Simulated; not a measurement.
## Charge state −1 of Bi_Al in AlN (P6_3mc)

How does the lattice of AlN (P6_3mc) respond to Bi_Al at charge −1, and which states lie at the filling edge? The model is a cell of 72 host atoms with 1 Al taken out and 1 Bi put in.

Main program and level: unnamed code; plane-wave PAW DFT, r2SCAN and PBEsol; relaxation and single points of a defect supercell at fixed charge in a uniform background.

## 1. The starting structure

The cell holds 72 atoms: 35 Al, 36 N and 1 Bi. Its edges and angles: a = 9.320 Å, b = 9.320 Å, c = 9.956 Å, α = 90.0°, β = 90.0°, γ = 120.0°. It derives from AlN (space group P6_3mc). Nearest the centre at fractional (0.444, 0.556, 0.500): Bi34 at 0.00 Å, N11 at 1.89 Å, N43 at 1.89 Å, N35 at 1.89 Å, N40 at 1.90 Å, Al9 at 3.07 Å, Al13 at 3.07 Å, Al41 at 3.07 Å. The cell carries charge −1.

As a file:

```xyz
72
Lattice="9.3196 0.0000 0.0000 -4.6598 8.0710 0.0000 0.0000 0.0000 9.9565" Properties=species:S:1:pos:R:3 pbc="T T T"
Al    1.5533    0.8968    2.4852
Al    0.0000    1.7936    4.9743
N     1.5533    0.8968    4.3848
N     0.0000    1.7936    1.8957
Al    1.5533    0.8968    7.4634
Al    0.0000    1.7936    9.9525
N     1.5533    0.8968    9.3631
N     0.0000    1.7936    6.8739
Al    0.0000    3.5871    2.4852
Al   -1.5533    4.4839    4.9743
N     0.0000    3.5871    4.3848
N    -1.5533    4.4839    1.8957
Al    0.0000    3.5871    7.4634
Al   -1.5533    4.4839    9.9525
N     0.0000    3.5871    9.3631
N    -1.5533    4.4839    6.8739
Al   -1.5533    6.2774    2.4852
Al   -3.1065    7.1742    4.9743
N    -1.5533    6.2774    4.3848
N    -3.1065    7.1742    1.8957
Al   -1.5533    6.2774    7.4634
Al   -3.1065    7.1742    9.9525
N    -1.5533    6.2774    9.3631
N    -3.1065    7.1742    6.8739
Al    4.6598    0.8968    2.4852
Al    3.1065    1.7936    4.9743
N     4.6598    0.8968    4.3848
N     3.1065    1.7936    1.8957
Al    4.6598    0.8968    7.4634
Al    3.1065    1.7936    9.9525
N     4.6598    0.8968    9.3631
N     3.1065    1.7936    6.8739
Al    3.1065    3.5871    2.4852
Bi    1.5533    4.4839    4.9743
N     3.1065    3.5871    4.3848
N     1.5533    4.4839    1.8957
Al    3.1065    3.5871    7.4634
Al    1.5533    4.4839    9.9525
N     3.1065    3.5871    9.3631
N     1.5533    4.4839    6.8739
Al    1.5533    6.2774    2.4852
Al    0.0000    7.1742    4.9743
N     1.5533    6.2774    4.3848
N     0.0000    7.1742    1.8957
Al    1.5533    6.2774    7.4634
Al    0.0000    7.1742    9.9525
N     1.5533    6.2774    9.3631
N     0.0000    7.1742    6.8739
Al    7.7663    0.8968    2.4852
Al    6.2130    1.7936    4.9743
N     7.7663    0.8968    4.3848
N     6.2130    1.7936    1.8957
Al    7.7663    0.8968    7.4634
Al    6.2130    1.7936    9.9525
N     7.7663    0.8968    9.3631
N     6.2130    1.7936    6.8739
Al    6.2130    3.5871    2.4852
Al    4.6598    4.4839    4.9743
N     6.2130    3.5871    4.3848
N     4.6598    4.4839    1.8957
Al    6.2130    3.5871    7.4634
Al    4.6598    4.4839    9.9525
N     6.2130    3.5871    9.3631
N     4.6598    4.4839    6.8739
Al    4.6598    6.2774    2.4852
Al    3.1065    7.1742    4.9743
N     4.6598    6.2774    4.3848
N     3.1065    7.1742    1.8957
Al    4.6598    6.2774    7.4634
Al    3.1065    7.1742    9.9525
N     4.6598    6.2774    9.3631
N     3.1065    7.1742    6.8739
```

Screening for the image-charge correction: ε∞ = (4.49, 4.49, 4.72), ε0 = (8.15, 8.15, 9.65), computed on the host (DFPT, PBEsol, on the r2SCAN cell), and a cell off the functional's own equilibrium shifts the ionic part.

The cell's shortest repeat is 9.3 Å.

Spin is on, and the cell's moment is fixed at 1 μB.

## 2. Relaxing the atoms, r2SCAN

Each atom starts 0.05 Å or so off its site in a random direction: a symmetric start keeps its symmetry, and would miss off-centre moves and Jahn–Teller distortions. Forces are taken at one point at (¼, ¼, ¼). The cell holds 1 electron more than the neutral one, with a uniform background that keeps it neutral on the whole. The electron count is odd, so at least one spin is unpaired; this run locks the moment at 1 μB.

The input, qm1_M1.relax/input.yaml:

```yaml
crystal:
  lattice:
    - [3.10652185, 3.0e-08, 0.0]
    - [-1.55326095, 2.69032682, 0.0]
    - [0.0, 0.0, 4.97823886]
  atoms:
    - { symbol: Al, position: [0.66666667, 0.33333333, 0.49920333] }
    - { symbol: Al, position: [0.33333333, 0.66666667, 0.99920333] }
    - { symbol: "N", position: [0.66666667, 0.33333333, 0.88079667] }
    - { symbol: "N", position: [0.33333333, 0.66666667, 0.38079667] }
  supercell: [3, 3, 2]
  defects: [{ substitution: { at: 33, symbol: Bi } }]
total_charge: -1
basis:
  ecutwfc: 500
  xc_grid: 2
hamiltonian:
  xc: r2scan
  pseudopotentials: { kind: paw, paw: { folder: soft_1 } }
kpoints:
  mp_grid: { grid: [1, 1, 1], shift: [0.25, 0.25, 0.25] }
magnetization:
  spin_polarized: true
  initial_magnetization: 1
  spin_locking: { lock_magnetization: hard }
scf:
  occupations: { method: fixed }
  max_iter: 100
output:
  forces: true
  charged_corrections: { epsilon: [4.49, 4.49, 4.72], static_epsilon: [8.15, 8.15, 9.65] }
relax:
  f_tol: 0.02
  max_steps: 80
  random_displacement: { amplitude: 0.05, seed: 1998 }
checkpoint:
  write: "../qm1_M1.relax.run"
  compress: false
  write_wavefunctions: true
  write_every: 100000
```

Launch:

```sh
dft run input.yaml --threads 4 --pin off --max-ram 7536MiB --backend cpu --events-out ev --progress --plain --runs-dir out
```

Numbers of over 12 decimals in the logs are rounded to 6 here.

What it wrote:

```text
[... repeated set-up lines and file paths are left out, and long positions are rounded to six places ...]
Warning: This run holds its total moment fixed (magnetization.spin_locking.lock_magnetization: hard) and mixes its density by anderson or broyden (scf.mixing.algorithm, typed or taken by auto). [...]
Engine: dft, aarch64-unknown-linux-gnu
Pseudopotentials: kind: paw
Pseudopotential: Al, paw, valence charge 3, recommended cutoff 500 eV (meta_gga), soft_1/Al.paw
Pseudopotential: N, paw, valence charge 5, recommended cutoff 500 eV (meta_gga), soft_1/N.paw
Pseudopotential: Bi, paw, valence charge 15, recommended cutoff 500 eV (meta_gga), soft_1/Bi.paw
Functional definition: r2SCAN
  parameter k0 = 0.174
  parameter k1 = 0.065
  parameter a1 = 4.9479
  exchange = r2scan_x(k0 = k0, k1 = k1, a1 = a1)
  correlation = r2scan_c
Crystal: 72 atoms, lattice volume = 748.907 Å³
Basis set: ecut = 500 eV, 18913 PW (Γ), exchange–correlation on 144×144×150 points (8 copies of the dense FFT grid, shifted against one another)
Bands: 223, of which v1, the nominal top of the filled ones, is band 151 counted from 1 (150 counted from 0)
Symmetry: 1 space group operations
k-points: 1
Non-local potential: Al, projectors of the file, l = 0: 2, l = 1: 2, l = 2: 1
Non-local potential: N, projectors of the file, l = 0: 2, l = 1: 2, l = 2: 1
Non-local potential: Bi, projectors of the file, l = 0: 2, l = 1: 2, l = 2: 2, l = 3: 1
PAW form: soft (Blöchl's): semilocal exchange-correlation on the pseudo side does not see the compensation charge
PAW frozen core: Al, regenerated for the run's functional (the file was generated under x = pbe(κ = 0.804, μ = 0.219515), c = pbe(β = 0.066725))
PAW frozen core: N, regenerated for the run's functional (the file was generated under x = pbe(κ = 0.804, μ = 0.219515), c = pbe(β = 0.066725))
PAW frozen core: Bi, regenerated for the run's functional (the file was generated under x = pbe(κ = 0.804, μ = 0.219515), c = pbe(β = 0.066725))
PAW one-centre angular grid: Al, 302 points (default); XC on 160 Gauss nodes
PAW one-centre angular grid: N, 302 points (default); XC on 160 Gauss nodes
PAW one-centre angular grid: Bi, 590 points (default); XC on 160 Gauss nodes
Initial density: superposition of atomic densities (chi_scale 0.1, normalization cell, long waves kept (reshape's long-wave potential 0.04 eV rms))
Starting moments: Σ|m| = 1 μB on 72 of 72 sites
Initial wavefunctions: pseudopotential atomic-orbital guess
Functional: x = r2scan, c = r2scan; τ floored in thin density (d = 2e-4 eV/Å³)
SCF iter   1: F=—  HF=-45304.838977 eV  |F-HF|=—  |Δ(HF+E_count)|=         —  Δρ=6.67e-2 (↑6.67e-2 ↓6.67e-2)  dr2=1.63e2  dr2_τ=4.94e0  dr2_m=6.38e-3  M=1.000 μB ∫|m|=1.002 μB  β_m=1.20  ethr=3.10e-3  ⟨swp⟩=4.0  Hψ=1512  notcnv=0  defer=136
preconditioner: auto → Resta (q_TF=auto, 2.344 Å⁻¹)  ε∞=3.3  [insulator: Δε(μ)=0.458 eV  Ē_g=15.154 eV  n_scr=162 (ndim 8)  ℏωp=23.1 eV  f_vac=0.000  ε∞_Penn≈3.3]
spin=Collinear: Resta preconditioning applied to the charge; magnetization (m = ρ↑ − ρ↓) channel mixes plain (no charge-response kernel on spin).
SCF iter   2: F=—  HF=-45272.562285 eV  |F-HF|=—  |Δ(HF+E_count)|=    3.23e1  Δρ=3.45e-2 (↑3.44e-2 ↓3.45e-2)  dr2=4.38e1  dr2_τ=3.70e-1  dr2_m=2.57e-3  M=1.000 μB ∫|m|=1.063 μB  β_m=1.20  ethr=3.10e-3  ⟨swp⟩=3.0  Hψ=776  notcnv=0  defer=138  κ⁻¹=1.0e0(r=1)
SCF iter   3: F=—  HF=-45268.300050 eV  |F-HF|=—  |Δ(HF+E_count)|=    4.26e0  Δρ=1.75e-2 (↑1.75e-2 ↓1.73e-2)  dr2=5.48e0  dr2_τ=5.90e-2  dr2_m=3.97e-3  M=1.000 μB ∫|m|=1.099 μB  β_m=1.20  ethr=3.10e-3  ⟨swp⟩=2.5  Hψ=774  notcnv=0  defer=136  κ⁻¹=6.1e-2(r=2)
SCF iter   4: F=—  HF=-45268.906256 eV  |F-HF|=—  |Δ(HF+E_count)|=   6.06e-1  Δρ=1.17e-2 (↑1.17e-2 ↓1.16e-2)  dr2=2.04e0  dr2_τ=2.96e-2  dr2_m=9.94e-4  M=1.000 μB ∫|m|=1.127 μB  β_m=1.20  ethr=1.82e-3  ⟨swp⟩=2.0  Hψ=323  notcnv=0  defer=140  κ⁻¹=6.0e-3(r=3)
SCF iter   5: F=—  HF=-45269.083163 eV  |F-HF|=—  |Δ(HF+E_count)|=   1.77e-1  Δρ=1.68e-3 (↑1.47e-3 ↓1.68e-3)  dr2=6.09e-2  dr2_τ=1.30e-3  dr2_m=1.67e-3  M=1.000 μB ∫|m|=1.204 μB  β_m=1.20  ethr=6.76e-4  ⟨swp⟩=4.0  Hψ=618  notcnv=0  defer=140  κ⁻¹=2.7e-4(r=4)
SCF iter   6: F=—  HF=-45269.106944 eV  |F-HF|=—  |Δ(HF+E_count)|=   2.38e-2  Δρ=8.76e-4 (↑8.76e-4 ↓8.63e-4)  dr2=1.74e-2  dr2_τ=2.02e-4  dr2_m=2.57e-4  M=1.000 μB ∫|m|=1.122 μB  β_m=1.20  ethr=2.02e-5  ⟨swp⟩=3.0  Hψ=683  notcnv=0  defer=141  κ⁻¹=9.5e-5(r=5)
SCF iter   7: F=—  HF=-45269.109295 eV  |F-HF|=—  |Δ(HF+E_count)|=   2.35e-3  Δρ=4.90e-4 (↑4.79e-4 ↓4.90e-4)  dr2=4.96e-3  dr2_τ=5.63e-5  dr2_m=4.55e-5  M=1.000 μB ∫|m|=1.121 μB  β_m=1.20  ethr=5.78e-6  ⟨swp⟩=3.0  Hψ=578  notcnv=0  defer=141  κ⁻¹=3.4e-5(r=6)
SCF iter   8: F=—  HF=-45269.109941 eV  |F-HF|=—  |Δ(HF+E_count)|=   6.46e-4  Δρ=1.85e-4 (↑1.82e-4 ↓1.85e-4)  dr2=8.69e-4  dr2_τ=8.55e-6  dr2_m=1.53e-5  M=1.000 μB ∫|m|=1.127 μB  β_m=1.20  ethr=1.65e-6  ⟨swp⟩=2.0  Hψ=677  notcnv=0  defer=141  κ⁻¹=6.9e-6(r=7)
SCF iter   9: F=—  HF=-45269.110191 eV  |F-HF|=—  |Δ(HF+E_count)|=   2.50e-4  Δρ=8.51e-5 (↑8.48e-5 ↓8.51e-5)  dr2=2.34e-4  dr2_τ=1.62e-6  dr2_m=2.19e-6  M=1.000 μB ∫|m|=1.125 μB  β_m=1.20  ethr=2.89e-7  ⟨swp⟩=2.0  Hψ=612  notcnv=0  defer=141  κ⁻¹=1.5e-6(r=8)
SCF iter  10: F=—  HF=-45269.110228 eV  |F-HF|=—  |Δ(HF+E_count)|=   3.76e-5  Δρ=3.94e-5 (↑3.94e-5 ↓3.86e-5)  dr2=3.95e-5  dr2_τ=3.52e-7  dr2_m=1.70e-6  M=1.000 μB ∫|m|=1.124 μB  β_m=1.20  ethr=7.79e-8  ⟨swp⟩=2.5  Hψ=609  notcnv=0  defer=141  κ⁻¹=1.2e-6(r=8)
SCF iter  11: F=—  HF=-45269.110238 eV  |F-HF|=—  |Δ(HF+E_count)|=   9.72e-6  Δρ=1.89e-5 (↑1.89e-5 ↓1.85e-5)  dr2=8.13e-6  dr2_τ=1.00e-7  dr2_m=3.62e-7  M=1.000 μB ∫|m|=1.125 μB  β_m=1.20  ethr=3.32e-9  ⟨swp⟩=4.5  Hψ=1246  notcnv=0  κ⁻¹=2.8e-6(r=8)
SCF iter  12: F=—  HF=-45269.110240 eV  |F-HF|=—  |Δ(HF+E_count)|=   1.47e-6  Δρ=1.38e-5 (↑1.38e-5 ↓1.26e-5)  dr2=3.94e-6  dr2_τ=5.54e-8  dr2_m=7.40e-8  M=1.000 μB ∫|m|=1.125 μB  β_m=1.20  ethr=2.70e-9  ⟨swp⟩=4.0  Hψ=1059  notcnv=0  κ⁻¹=6.0e-7(r=8)
SCF iter  13: F=-45269.110239 eV  HF=-45269.110240 eV  |F-HF|=5.54e-7  |Δ(HF+E_count)|=   1.93e-7  Δρ=8.57e-6 (↑8.57e-6 ↓8.28e-6)  dr2=1.41e-6  dr2_τ=2.35e-8  dr2_m=2.13e-8  M=1.000 μB ∫|m|=1.125 μB  ethr=1.31e-9  ⟨swp⟩=4.0  Hψ=1058  notcnv=0
SCF 1 converged in 13 iterations: F = -45269.110239 eV  dr2 = 1.41e-6
  greatest PAW one-centre occupation: 0.989 electrons in one spin orbital (limit 2), on the Bi atom at site 33 (counted from 0), in its partial waves of l = 2
[...]
SCF iter   5: F=—  HF=-45280.062974 eV  |F-HF|=—  |Δ(HF+E_count)|=   3.81e-5  Δρ=2.73e-5 (↑2.57e-5 ↓2.73e-5)  dr2=1.34e-5  dr2_τ=1.53e-7  dr2_m=3.29e-7  M=1.000 μB ∫|m|=1.137 μB  β_m=1.20  ethr=4.35e-8  ⟨swp⟩=2.5  Hψ=620  notcnv=0  defer=130  κ⁻¹=1.1e-3(r=4)
SCF iter   6: F=—  HF=-45280.062453 eV  |F-HF|=—  |Δ(HF+E_count)|=   5.21e-4  Δρ=1.62e-5 (↑1.62e-5 ↓1.56e-5)  dr2=4.72e-6  dr2_τ=3.88e-8  dr2_m=7.59e-8  M=1.000 μB ∫|m|=1.137 μB  β_m=1.20  ethr=4.44e-9  ⟨swp⟩=2.0  Hψ=617  notcnv=0  defer=130  κ⁻¹=3.5e-4(r=5)
SCF iter   7: F=—  HF=-45280.062456 eV  |F-HF|=—  |Δ(HF+E_count)|=   2.84e-6  Δρ=6.53e-6 (↑6.53e-6 ↓6.34e-6)  dr2=8.31e-7  dr2_τ=9.19e-9  dr2_m=1.08e-8  M=1.000 μB ∫|m|=1.137 μB  β_m=1.20  ethr=1.57e-9  ⟨swp⟩=2.0  Hψ=617  notcnv=0  defer=130  κ⁻¹=7.9e-5(r=6)
SCF iter   8: F=—  HF=-45280.062456 eV  |F-HF|=—  |Δ(HF+E_count)|=   5.55e-7  Δρ=2.81e-6 (↑2.81e-6 ↓2.78e-6)  dr2=1.61e-7  dr2_τ=1.42e-9  dr2_m=8.43e-10  M=1.000 μB ∫|m|=1.137 μB  β_m=1.20  ethr=2.76e-10  ⟨swp⟩=2.0  Hψ=617  notcnv=0  defer=130  κ⁻¹=1.2e-5(r=7)
SCF iter   9: F=—  HF=-45280.062456 eV  |F-HF|=—  |Δ(HF+E_count)|=   6.74e-8  Δρ=1.43e-6 (↑1.43e-6 ↓1.35e-6)  dr2=3.35e-8  dr2_τ=3.50e-10  dr2_m=4.72e-10  M=1.000 μB ∫|m|=1.137 μB  β_m=1.20  ethr=3.32e-11  ⟨swp⟩=4.0  Hψ=1275  notcnv=0  κ⁻¹=2.6e-6(r=8)
SCF iter  10: F=-45280.062456 eV  HF=-45280.062456 eV  |F-HF|=1.98e-9  |Δ(HF+E_count)|=   2.20e-8  Δρ=5.91e-7 (↑5.89e-7 ↓5.91e-7)  dr2=6.32e-9  dr2_τ=6.48e-11  dr2_m=6.70e-11  M=1.000 μB ∫|m|=1.137 μB  ethr=1.11e-11  ⟨swp⟩=3.5  Hψ=1057  notcnv=0
SCF 12 converged in 10 iterations: F = -45280.062456 eV  dr2 = 6.32e-9
relax step  12: F+E_penalty+E_count = -45280.06245646 eV  Δ(F+E_penalty+E_count) = -3.277e-4 eV  max|allowed force component| = 1.118e-2 eV/Å  Δτ_max = 0.0091 Å  (10 SCF iters, accepted)
NSCF: frozen V_eff on 1 k-points
the band table was solved once a step of the walk had ended and its energy, with any forces and stress, was formed, with the checks that follow a solve (2424 applications of the Hamiltonian). They found nothing against the state; [...]
iter 1 solved again at ethr=2.11e-12 eV; its pass at ethr=3.10e-3 eV (dr2=6.35e-9 eV) is discarded
SCF iter   1: F=—  HF=-45280.062456 eV  |F-HF|=—  |Δ(HF+E_count)|=         —  Δρ=5.91e-7 (↑5.89e-7 ↓5.91e-7)  dr2=6.33e-9  dr2_τ=6.48e-11  dr2_m=6.70e-11  M=1.000 μB ∫|m|=1.137 μB  β_m=1.20  ethr=2.11e-12  ⟨swp⟩=2.5  Hψ=1497  notcnv=0
SCF iter   2: F=-45280.062456 eV  HF=-45280.062456 eV  |F-HF|=1.53e-9  |Δ(HF+E_count)|=   1.25e-9  Δρ=4.34e-7 (↑4.34e-7 ↓4.26e-7)  dr2=3.61e-9  dr2_τ=2.87e-11  dr2_m=6.79e-12  M=1.000 μB ∫|m|=1.137 μB  ethr=2.10e-12  ⟨swp⟩=2.0  Hψ=755  notcnv=0
SCF 13 converged in 2 iterations: F = -45280.062456 eV  dr2 = 3.61e-9
NSCF: frozen V_eff on 1 k-points
the band table was solved once a step of the walk had ended and its energy, with any forces and stress, was formed, with the checks that follow a solve (1577 applications of the Hamiltonian). They found nothing against the state; [...]
SCF converged after 2 iterations
Stability not checked: this state was not tested for a lower state beside it, because the mixer in use, unlike msr1, does not test its closes by its own steps (another_mixer; see scf.mixing.algorithm and scf.lower_state_search)
Magnetization: 1.0000 μB (151.0000 up, 150.0000 down)
Absolute magnetization: 1.1463 μB (∫|ρ↑−ρ↓|, with the PAW one-centre terms)
Spin contamination: 0.0058 ħ² per cell (⟨S²⟩ above its minimum at these occupations)
Per-site moments (μB) at R_I (Å): [(0.000203629, 0.772374), (0.00236878, 0.773309), (0.012752, 0.773712), [... 69 left out ...]
Free energy (F): -45280.062456 eV
Harris-Foulkes:  -45280.062456 eV  (|F-HF|=1.53e-9)
Internal energy: -45280.062456 eV  (E = F + TS)
E sigma→0 (E₀):  -45280.062456 eV
Fermi energy:    10.816008 (↑ 10.816008, ↓ 9.161489) eV
--- Per-component energies (eV) ---
  E_band       = 389.383295
  E_kinetic    = 5949.320272
  E_local      = -9024.252449  (includes V_loc(G=0)·N_el)
  E_nonlocal   = 1978.491787
  E_hartree    = 3409.387207
  E_xc         = -3590.842328
  E_vxc        = -4379.744800  (∫ρ·V_xc dr)
  E_paw        = -31995.538275  (= ΣΔE_a)
  E_vpaw       = -1188.634975  (= ΣTr[D̂ρ^β])
  E_aug_tail   = 0.000453  (compensation charges beyond the density's cutoff)
  E_vtau       = 235.428599  (kinetic-family band-sum trace: ∫τ·v_τ [+ j·A + Jᵃ·Aᵃ] dr)
  E_ewald      = -12004.336370
  E_core_change = -2.292755  (= ΣΔE_core)
  E_smearing   = -0.000000  (= −TS)
  E_closure    = 0.000000  (closes the sum)
  E_deformation_potential = -17.595920  (in the stress; not in F)
  Σ components = -45280.062456   (vs F -45280.062456, Δ=0.00e0)
--- Forces (eV/Å), atoms counted from 1 ---
  atom   1  Al    -0.00009326    -0.00140332     0.00177868
  atom   2  Al    -0.00071204    -0.00427931     0.00315560
  [... 6 atoms left out ...]
  atom   9  Al    -0.00287697     0.00197798    -0.00322460
  [... 1 atom left out ...]
  atom  11  N     -0.00148823     0.00281848    -0.00164703
  [... 1 atom left out ...]
  atom  13  Al    -0.00004088     0.00320395    -0.00131339
  [... 20 atoms left out ...]
  atom  34  Bi    -0.00050058     0.00661496     0.01152716
  atom  35  N      0.00053423     0.00193763    -0.00114856
  [... 1 atom left out ...]
  atom  37  Al    -0.00078705     0.00006819    -0.00117715
  [... 2 atoms left out ...]
  atom  40  N     -0.00261322     0.00379118    -0.00618790
  atom  41  Al    -0.00004408     0.00081908     0.00466893
  [... 1 atom left out ...]
  atom  43  N      0.00455657     0.00600253     0.00052109
  [... 1 atom left out ...]
  atom  45  Al    -0.00283262    -0.00140660    -0.00280426
  [... 27 atoms left out ...]
  max |Σ_I F_I| component: 2.48e-2 eV/Å
--- Charged-cell corrections in eV (Makov–Payne, q = -1.000 e, ε = [8.150, 8.150, 9.650]) ---
  F (periodic)     = -45280.062456  (uncorrected; the corrections below are reported, never added to it)
  E_corr1          = +0.262777  (monopole, q²α_M/2ε̄L, of the cell on which ε is isotropic)
  F Makov-Payne    = -45279.799679  (F + E_corr1; no measured alignment; for a localised charge, not one spread in a band: unchecked)
  no potential alignment in this run, which stands beside a crystal: run the host's input off dft write-host-input, and read the two finished runs by dft place-levels (neither reads a slab, a wire or a sheet, whose cell leaves a vacuum)
--- Band table (eV) ---
  k-point 0 ↑: bands = ["-14.1598", "-14.1071", "-14.0003", "-13.9807", [... 215 left out ...] "18.4317", "18.4742", "18.6309", "18.7445"]
  k-point 0 ↓: bands = ["-14.1508", "-14.0954", "-13.9351", "-13.9104", [... 215 left out ...] "18.4526", "18.5100", "18.6568", "18.7775"]
--- Relaxed structure (12 steps of the walk, 11 accepted, 0 SCFs on fresh bases) ---
  F+E_penalty+E_count = -45280.06245646 eV   max|allowed force component| = 1.118e-2 eV/Å
  atoms:
    - { symbol: Al, position: [0.222292, 0.109770, 0.249009] }
    - { symbol: Al, position: [0.114361, 0.224901, 0.498907] }
    [... 6 atoms left out ...]
    - { symbol: Al, position: [0.221113, 0.444432, 0.235413] }
    [... 1 atom left out ...]
    - { symbol: N, position: [0.192462, 0.433539, 0.419873] }
    [... 1 atom left out ...]
    - { symbol: Al, position: [0.215067, 0.437352, 0.763913] }
    [... 20 atoms left out ...]
    - { symbol: Bi, position: [0.440346, 0.538474, 0.520576] }
    - { symbol: N, position: [0.575542, 0.430230, 0.419639] }
    [... 1 atom left out ...]
    - { symbol: Al, position: [0.558689, 0.437418, 0.765090] }
    [... 2 atoms left out ...]
    - { symbol: N, position: [0.444511, 0.552433, 0.766307] }
    - { symbol: Al, position: [0.557287, 0.780338, 0.237505] }
    [... 1 atom left out ...]
    - { symbol: N, position: [0.572192, 0.812466, 0.419176] }
    [... 1 atom left out ...]
    - { symbol: Al, position: [0.558757, 0.781291, 0.761072] }
    [... 27 atoms left out ...]
```

Wall time 5 min (4 threads of Arm Neoverse V2, shared host); peak memory 2.8 GiB; 20 min of CPU time.

Step by step:

```
step  energy less that of the first step (eV)  largest force component (eV/Å)
   1                                   0.0000                         12.4795
   2                                  -6.7350                          6.0914
   3                                  -9.2781                          4.5534
   4                                 -10.6337                          0.7235
   5                                 -10.7664                          1.1764
   6                                 -10.9071                          0.5212
   7                                 -10.9309                          0.3085
   8                                 -10.9466                          0.1043
   9                                 -10.9513                          0.0567
  10                                 -10.9519                          0.0458
  11                                 -10.9487                          0.1666
  12                                 -10.9522                          0.0112
```

Relaxation step 11 was tried and not accepted.

The atoms that moved most (Å, from the sites as typed, ahead of the random displacement, the mean shift of all atoms taken out):

```
atom      dx      dy      dz  length
 N40   0.006  -0.018   0.758   0.759
 N43  -0.015   0.288  -0.209   0.356
 N35   0.244  -0.107  -0.204   0.335
 N11  -0.235  -0.080  -0.202   0.320
Bi34   0.033  -0.130   0.211   0.250
Al38   0.000   0.002  -0.194   0.194
Al37   0.053  -0.049   0.157   0.173
 N39   0.092  -0.054   0.123   0.163
```

The largest force component ends at 0.0112 eV/Å, within the tolerance of 0.02 eV/Å. The energy fell by 10.95 eV, counted from the randomly displaced start.

Neighbours of Bi34 at the end:

```
atom  distance (Å)
 N35         2.210
 N11         2.245
 N43         2.431
 N40         2.449
Al26         2.974
 Al2         2.990
Al37         3.011
Al13         3.031
```

[end of part 1 of 3]

[Logs are printed without paths, hosts, clocks, repeated set-up lines and the standing remarks that a program may print on its own settings, such as how far it seeks lower states.]

[Hosts, paths, dates, database ids (printed as entryN), source tags and the programs' standing remarks are cut or masked in the printed files.]

[A defect's name tells the site on which it was built; relaxed atoms can leave that site.]

[For some hosts the program warned that the k-mesh of the response run may be too coarse for force constants and the static dielectric constant; such warnings are not shown here.]
